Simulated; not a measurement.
**Charge state −2 of Cd_S in CdS (F-43m)**

Wanted: the geometry of Cd_S at charge −2 in CdS (F-43m), and the states that it brings. We take a cell of 54 host atoms with 1 S taken out and 1 Cd put in.

Main program and level: unnamed code; plane-wave PAW DFT, r2SCAN; relaxation and single points of a defect supercell at fixed charge in a uniform background.

**1. The structure**

The cell holds 54 atoms: 28 Cd and 26 S. Its edges and angles: a = 12.471 Å, b = 12.471 Å, c = 12.471 Å, α = 60.0°, β = 60.0°, γ = 60.0°. It derives from CdS (space group F-43m). Nearest the centre at fractional (0.250, 0.583, 0.583): Cd10 at 0.00 Å, Cd35 at 2.55 Å, Cd17 at 2.55 Å, Cd29 at 2.55 Å, Cd33 at 2.55 Å, S12 at 4.16 Å, S16 at 4.16 Å, S26 at 4.16 Å. The cell carries charge −2.

Screening for the image-charge correction: ε∞ = 6.49, ε0 = 10.34, computed on the host (DFPT, PBEsol, on the r2SCAN cell), and a cell off the functional's own equilibrium shifts the ionic part.

The cell's shortest repeat is 12.5 Å.

The run is spin-polarised, with the moment locked to 2 μB.

**2. Relaxation, r2SCAN**

Random displacements of about 0.05 Å break the site symmetry at the start, so that the relaxation can reach a distorted minimum if there is one. Forces are taken at one point at (¼, ¼, ¼). The cell holds 2 electrons more than the neutral one, with a uniform background that keeps it neutral on the whole. The moment is locked at 2 μB to get this spin state; other moments, where tried, are runs of their own.

File qm2_M2.relax/input.yaml:

```yaml
crystal:
  lattice:
    - [0.0, 8.81802968, 8.81802968]
    - [8.81802968, 0.0, 8.81802968]
    - [8.81802968, 8.81802968, 0.0]
  atoms:
    - { symbol: Cd, position: [0.0, 0.0, 0.0] }
    - { symbol: S, position: [0.25, 0.25, 0.25] }
    - { symbol: Cd, position: [0.0, 0.0, 0.33333333] }
    - { symbol: S, position: [0.25, 0.25, 0.58333333] }
    - { symbol: Cd, position: [0.0, 0.0, 0.66666667] }
    - { symbol: S, position: [0.25, 0.25, 0.91666667] }
    - { symbol: Cd, position: [0.0, 0.33333333, 0.0] }
    - { symbol: S, position: [0.25, 0.58333333, 0.25] }
    - { symbol: Cd, position: [0.0, 0.33333333, 0.33333333] }
    - { symbol: Cd, position: [0.25, 0.58333333, 0.58333333] }
    - { symbol: Cd, position: [0.0, 0.33333333, 0.66666667] }
    - { symbol: S, position: [0.25, 0.58333333, 0.91666667] }
    - { symbol: Cd, position: [0.0, 0.66666667, 0.0] }
    - { symbol: S, position: [0.25, 0.91666667, 0.25] }
    - { symbol: Cd, position: [0.0, 0.66666667, 0.33333333] }
    - { symbol: S, position: [0.25, 0.91666667, 0.58333333] }
    - { symbol: Cd, position: [0.0, 0.66666667, 0.66666667] }
    - { symbol: S, position: [0.25, 0.91666667, 0.91666667] }
    - { symbol: Cd, position: [0.33333333, 0.0, 0.0] }
    - { symbol: S, position: [0.58333333, 0.25, 0.25] }
    - { symbol: Cd, position: [0.33333333, 0.0, 0.33333333] }
    - { symbol: S, position: [0.58333333, 0.25, 0.58333333] }
    - { symbol: Cd, position: [0.33333333, 0.0, 0.66666667] }
    - { symbol: S, position: [0.58333333, 0.25, 0.91666667] }
    - { symbol: Cd, position: [0.33333333, 0.33333333, 0.0] }
    - { symbol: S, position: [0.58333333, 0.58333333, 0.25] }
    - { symbol: Cd, position: [0.33333333, 0.33333333, 0.33333333] }
    - { symbol: S, position: [0.58333333, 0.58333333, 0.58333333] }
    - { symbol: Cd, position: [0.33333333, 0.33333333, 0.66666667] }
    - { symbol: S, position: [0.58333333, 0.58333333, 0.91666667] }
    - { symbol: Cd, position: [0.33333333, 0.66666667, 0.0] }
    - { symbol: S, position: [0.58333333, 0.91666667, 0.25] }
    - { symbol: Cd, position: [0.33333333, 0.66666667, 0.33333333] }
    - { symbol: S, position: [0.58333333, 0.91666667, 0.58333333] }
    - { symbol: Cd, position: [0.33333333, 0.66666667, 0.66666667] }
    - { symbol: S, position: [0.58333333, 0.91666667, 0.91666667] }
    - { symbol: Cd, position: [0.66666667, 0.0, 0.0] }
    - { symbol: S, position: [0.91666667, 0.25, 0.25] }
    - { symbol: Cd, position: [0.66666667, 0.0, 0.33333333] }
    - { symbol: S, position: [0.91666667, 0.25, 0.58333333] }
    - { symbol: Cd, position: [0.66666667, 0.0, 0.66666667] }
    - { symbol: S, position: [0.91666667, 0.25, 0.91666667] }
    - { symbol: Cd, position: [0.66666667, 0.33333333, 0.0] }
    - { symbol: S, position: [0.91666667, 0.58333333, 0.25] }
    - { symbol: Cd, position: [0.66666667, 0.33333333, 0.33333333] }
    - { symbol: S, position: [0.91666667, 0.58333333, 0.58333333] }
    - { symbol: Cd, position: [0.66666667, 0.33333333, 0.66666667] }
    - { symbol: S, position: [0.91666667, 0.58333333, 0.91666667] }
    - { symbol: Cd, position: [0.66666667, 0.66666667, 0.0] }
    - { symbol: S, position: [0.91666667, 0.91666667, 0.25] }
    - { symbol: Cd, position: [0.66666667, 0.66666667, 0.33333333] }
    - { symbol: S, position: [0.91666667, 0.91666667, 0.58333333] }
    - { symbol: Cd, position: [0.66666667, 0.66666667, 0.66666667] }
    - { symbol: S, position: [0.91666667, 0.91666667, 0.91666667] }
  host:
    repeats: [3, 3, 3]
    atoms:
      - { symbol: Cd, position: [0.0, 0.0, 0.0] }
      - { symbol: S, position: [0.75, 0.75, 0.75] }
total_charge: -2
basis:
  ecutwfc: 500
  xc_grid: 2
hamiltonian:
  xc: r2scan
  pseudopotentials: { kind: paw, paw: { folder: soft_1 } }
kpoints:
  mp_grid: { grid: [1, 1, 1], shift: [0.25, 0.25, 0.25] }
magnetization:
  spin_polarized: true
  initial_magnetization: 2
  spin_locking: { lock_magnetization: hard }
scf:
  occupations: { method: fixed }
  max_iter: 60
output:
  forces: true
  charged_corrections:
    epsilon: 6.49
    static_epsilon: 10.34
    defect_position: [0.25, 0.583333, 0.583333]
relax:
  f_tol: 0.02
  max_steps: 80
  random_displacement: { amplitude: 0.05, seed: 1308 }
checkpoint:
  write: "../qm2_M2.relax.run"
  compress: false
  write_wavefunctions: true
  write_every: 100000
```

Command:

```console
dft run input.yaml --threads 32 --pin off --max-ram 56524MiB --backend cuda --events-out ev --progress --plain --runs-dir out --max-vram 78GiB
```

The log of the run:

```text
[... repeated set-up lines and file paths are left out, and long positions are rounded to six places ...]
Warning: This run holds its total moment fixed (magnetization.spin_locking.lock_magnetization: hard) and mixes its density by anderson or broyden (scf.mixing.algorithm, typed or taken by auto). Slabs  [...]
Engine: dft, aarch64-unknown-linux-gnu
[...]
Pseudopotential: Cd, paw, valence charge 20, recommended cutoff 500 eV (meta_gga), soft_1/Cd.paw
Pseudopotential: S, paw, valence charge 6, recommended cutoff 500 eV (meta_gga), soft_1/S.paw
Functional definition: r2SCAN
[...]
Crystal: 54 atoms, lattice volume = 1371.338 Å³
Basis set: ecut = 500 eV, 34717 PW (Γ), exchange–correlation on 192×192×192 points (8 copies of the dense FFT grid, shifted against one another)
Bands: 432, of which v1, the nominal top of the filled ones, is band 359 counted from 1 (358 counted from 0)
[...]
SCF 1 converged in 12 iterations: F = -255081.438009 eV  dr2 = 2.78e-6
[...]
relax step   1: F+E_penalty+E_count = -255081.43800854 eV  Δ(F+E_penalty+E_count) = +0.000e0 eV  max|allowed force component| = 9.483e-1 eV/Å  Δτ_max = 0.0000 Å  (12 SCF iters, dr2 threshold 1.00e-5 e [...]
[... the SCF cycles and remarks between the steps are left out from here to the last step ...]
relax step   9: F+E_penalty+E_count = -255082.30255954 eV  Δ(F+E_penalty+E_count) = +3.107e-2 eV  max|allowed force component| = 1.635e-1 eV/Å  Δτ_max = 0.2000 Å  (10 SCF iters, dr2 threshold 1.30e-5  [...]
relax step  10: F+E_penalty+E_count = -255082.34731756 eV  Δ(F+E_penalty+E_count) = -1.369e-2 eV  max|allowed force component| = 3.314e-2 eV/Å  Δτ_max = 0.0690 Å  (13 SCF iters, accepted)
[...]
relax step  11: F+E_penalty+E_count = -255082.34880593 eV  Δ(F+E_penalty+E_count) = -1.488e-3 eV  max|allowed force component| = 1.601e-2 eV/Å  Δτ_max = 0.0400 Å  (12 SCF iters, accepted)
[...]
SCF converged after 2 iterations
[...]
--- Relaxed structure (11 steps of the walk, 10 accepted, 0 SCFs on fresh bases) ---
[...]
```

The job ended after 16 s (1 × NVIDIA GB200 with 32 threads of Arm Neoverse V2, shared host; peak memory 3.3 GiB).

Relaxation path:

```
step  energy less that of the first step (eV)  largest force component (eV/Å)
   1                                   0.0000                          0.9483
   2                                  -0.7839                          0.2385
   3                                  -0.8664                          0.0601
   4                                  -0.8729                          0.0797
   5                                  -0.8799                          0.0665
   6                                  -0.8903                          0.0802
   7                                  -0.8945                          0.1281
   8                                  -0.8956                          0.1209
   9                                  -0.8646                          0.1635
  10                                  -0.9093                          0.0331
  11                                  -0.9108                          0.0160
```

Relaxation step 9 was tried and not accepted.

The atoms that moved most (Å, from the sites as typed, ahead of the random displacement, the mean shift of all atoms taken out):

```
atom      dx      dy      dz  length
Cd29  -0.230   0.004  -0.308   0.384
Cd33  -0.177  -0.009   0.267   0.320
Cd35   0.133  -0.259  -0.052   0.296
Cd17   0.246   0.164  -0.016   0.296
Cd10  -0.273  -0.055  -0.089   0.292
  S4  -0.183  -0.095  -0.185   0.277
 S26  -0.117   0.111   0.155   0.224
 S48   0.117   0.164  -0.067   0.212
```

The largest force component ends at 0.0160 eV/Å, within the tolerance of 0.02 eV/Å. The energy fell by 0.91 eV, counted from the randomly displaced start.

Neighbours of Cd10 at the end:

```
atom  distance (Å)
Cd29         2.687
Cd33         2.692
Cd35         2.719
Cd17         2.733
 S46         3.934
  S8         3.940
 S22         4.019
 S28         4.145
  S4         4.163
  S6         4.199
```

**3. Single point on the relaxed structure**

The relaxed structure is kept and the sampling changed to a 2×2×2 shifted mesh. This run also reports how far each state near the gap is spread, and the spin density at the nuclei.

The sampling is now a 2×2×2 shifted mesh.

File qm2_M2.point/input.yaml:

```yaml
crystal:
  checkpoint: "../qm2_M2.relax.run"
  host: checkpoint
total_charge: -2
basis:
  ecutwfc: 500
  xc_grid: 2
hamiltonian:
  xc: r2scan
  pseudopotentials: { kind: paw, paw: { folder: soft_1 } }
kpoints:
  mp_grid: { grid: [2, 2, 2], shift: [0.5, 0.5, 0.5] }
magnetization:
  spin_polarized: true
  initial_magnetization: 2
  spin_locking: { lock_magnetization: hard }
scf:
  occupations: { method: fermi_dirac, width: 0.01 }
  max_iter: 60
output:
  forces: true
  eigenvalues: true
  charged_corrections:
    epsilon: 6.49
    static_epsilon: 10.34
    defect_position: [0.25, 0.583333, 0.583333]
  eigenstates: { localisation: true }
  populations: true
  efg: {}
  band_densities: [{ bands: [v1, v1] }, { bands: [c1, c1] }]
  write_density: true
  write_potential: true
  volumetric_format: npy
  elf: true
checkpoint:
  read: "../qm2_M2.relax.run"
  write: "../qm2_M2.point.run"
  compress: false
  write_wavefunctions: false
  write_every: 100000
```

The log of the run:

```text
[...]
crystal.checkpoint: the structure is that of <dir>, a `relax` run, at its step 11: its result, under r2scan at a charge of -2 e; 54 atoms read, 0 with a starting moment; crystal.structure_sha256 for t [...]
Cd: output.efg is read without spin–orbit coupling, which moves field gradients at and beside such atoms by some per cent and up to a factor of two; PAW files take it under magnetization.noncollinear  [...]
[...]
Crystal: 54 atoms, lattice volume = 1371.338 Å³
Basis set: ecut = 500 eV, 34717 PW (Γ), exchange–correlation on 192×192×192 points (8 copies of the dense FFT grid, shifted against one another)
[...]
k-points: 4 of 8 (time reversal used)
[...]
SCF iter   1: F=—  HF=-255083.624050 eV  |F-HF|=—  |Δ(HF+E_count)|=         —  Δρ=1.58e-3 (↑1.58e-3 ↓1.41e-3)  dr2=7.95e-1  dr2_τ=9.79e-4  dr2_m=8.07e-3  M=2.000 μB ∫|m|=2.139 μB  β_m=1.20  ethr=1.12e [...]
[...]
SCF 1 converged in 13 iterations: F = -255083.534503 eV  dr2 = 3.00e-8
[...]
SCF converged after 13 iterations
[...]
--- Löwdin populations: 54 sites ---
[...]
spilling = 0.008453 (of n_electrons = 718.000000)
--- Band densities, each state counted as filled ---
[...]
```

Wall time 13 s (1 × NVIDIA GB200 with 32 threads); peak memory 4 GiB.

Under r2SCAN at a 2×2×2 shifted mesh the largest force component on this structure is 0.33 eV/Å, so it isn't at rest in these settings.

From eigenstates.tsv, first k-point; energies on the run's zero. The participation number counts the atoms that a state is spread over, of 54; bands count from 0.

```
spin  band  energy (eV)  occupation  participation  largest share on  share
down   352        6.015        1.00           30.3               S38   0.07
down   353        6.024        1.00           30.5               S28   0.06
down   354        6.201        1.00           14.4              Cd10   0.22
down   355        6.284        1.00           35.9                S8   0.04
down   356        6.295        1.00           36.4               S24   0.04
down   357        8.428        1.00           50.1              Cd35   0.04
down   358        9.047        0.00           13.1              Cd10   0.17
down   359        9.251        0.00           10.9              Cd10   0.19
down   360        9.436        0.00           20.1              Cd10   0.14
down   361        9.781        0.00           40.4              Cd35   0.05
down   362        9.927        0.00           40.0              Cd49   0.05
  up   354        6.017        1.00           34.5              Cd10   0.07
  up   355        6.261        1.00           35.1               S50   0.04
  up   356        6.269        1.00           35.6               S24   0.04
  up   357        8.268        1.00           21.3              Cd35   0.13
  up   358        8.634        1.00           23.4              Cd10   0.13
  up   359        8.705        1.00            9.6              Cd10   0.22
  up   360        9.098        0.02           13.3              Cd10   0.20
  up   361        9.704        0.00           44.7              Cd43   0.04
  up   362        9.899        0.00           41.2              Cd45   0.05
  up   363       10.024        0.00           40.0              Cd37   0.05
  up   364       10.026        0.00           40.1              Cd39   0.05
```

Under r2SCAN at the first k-point of a 2×2×2 shifted mesh, the highest filled state is spin up, spread over 10 of 54 atoms, and the lowest empty one, 0.34 eV above it, is spin down, spread over 13 of 54 atoms.

The largest moments in the atoms' spheres: Cd10 0.13, Cd35 0.07, Cd33 0.06, Cd29 0.05, Cd17 0.05, S26 0.04 μB.

Isotropic hyperfine couplings from the contact spin densities (Fermi contact term with core polarisation, no dipolar part), the largest:

```
atom  isotope  distance from the centre (Å)  contact spin density (e/Å³)  A (MHz)
Cd35    111Cd                          2.46                         18.6  -1309.0
Cd33    111Cd                          2.81                         12.1   -853.1
Cd17    111Cd                          2.62                         11.3   -796.7
Cd29    111Cd                          2.87                         9.70   -684.5
Cd53    111Cd                          6.38                         3.18   -224.4
Cd31    111Cd                          6.36                         1.23    -86.6
Cd10    111Cd                          0.29                       -0.680     47.9
 S46      33S                          4.02                         1.34     34.1
 S28      33S                          4.03                         1.26     32.0
Cd15    111Cd                          4.73                        0.444    -31.4
```

From the caveats of place-levels on the r2SCAN run of this state at a 2×2×2 shifted mesh, each cut to its opening words:

- charge −2 (2 μB): it parts from the run at its places by a charge that spreads by about 2 Å along one vector (1.8 Å or more is wide), by its potential at epsilon 6.49, taken for [...]
- charge −2 (2 μB): its alignment with the host at atomic sites is doubtful: the mean over the far sites moves by +0.0880 eV from their farther parts to their nearer, more than [...]
- charge −2 (2 μB): the host's ions (past the first shell or, of a walk that freed a part, those that it held) aren't shown at rest: they stand up to 0.271 Å off their sites, 0.84 [...]
- charge −2 (2 μB): its sublattices stand up to 0.0062 Å off the host's, which by the two runs' forces adds about +0.01 eV to its energy against the host's, and moves the band [...]
- charge −2 (2 μB): its moments are held at its close (magnetization.spin_locking), by a field of 0.035 eV a Bohr magneton, and its energy and levels are of the state that this [...]
- charge −2 (2 μB): flagged: stability check not made

**4. What came out**

```yaml
charge: −2
total_moment: 2.00 μB, locked in the input
energy_over_the_lowest_state_of_this_charge_uncorrected: 0.24 eV
energy_gained_in_the_first_finished_relaxation_of_this_state_as_set_up: 0.91 eV, from the randomly displaced start
largest_displacement_from_the_ideal_sites: 0.38 Å
neighbours_of_cd10: Cd 2.69, Cd 2.69, Cd 2.72, Cd 2.73, S 3.93, S 3.94 Å
move_of_cd10_off_its_site: 0.29 Å
highest_filled_state_at_the_first_k_point: spin up, spread over 10 of 54 atoms
lowest_empty_state_at_the_first_k_point: 0.34 eV above it, spin down, spread over 13 of 54 atoms
```

In words: At charge −2 the cell relaxes by 0.91 eV from its start (a figure that depends in part on that start) in its first finished relaxation; after the last one (r2SCAN) atoms stand up to 0.38 Å from the ideal sites; at the first k-point the highest filled state is spread over 10 of 54 atoms and the lowest empty one lies 0.34 eV above it. place-levels (r2SCAN) holds charge −2 at 0 μB (lowest) and 2 μB (0.30 eV over the lowest), and puts (−1/−2) at 1.54 eV (with band filling) (no change of the lowest state) above the valence top, with a gap of 1.54 eV. Another run of this charge, with another spin or start, lies 0.24 eV lower under r2SCAN at a 2×2×2 shifted mesh, so this is not the ground state. The energy fell by 0.911 eV from the randomly displaced start; against the sites as typed, Cd29 ends farthest off, by 0.38 Å, once the mean shift is taken out. Limits: r2SCAN makes the gap too small and tends to spread out bound carriers; spin–orbit coupling, which can matter with heavy atoms, is left out; force components of up to 0.33 eV/Å remain in a run at the final settings.

[Logs are printed without paths, hosts, clocks, repeated set-up lines and the standing remarks that a program may print on its own settings, such as how far it seeks lower states.]

[Hosts, paths, dates, database ids (printed as entryN), source tags and the programs' standing remarks are cut or masked in the printed files.]

[A defect's name tells the site on which it was built; relaxed atoms can leave that site.]

[For some hosts the program warned that the k-mesh of the response run may be too coarse for force constants and the static dielectric constant; such warnings are not shown here.]
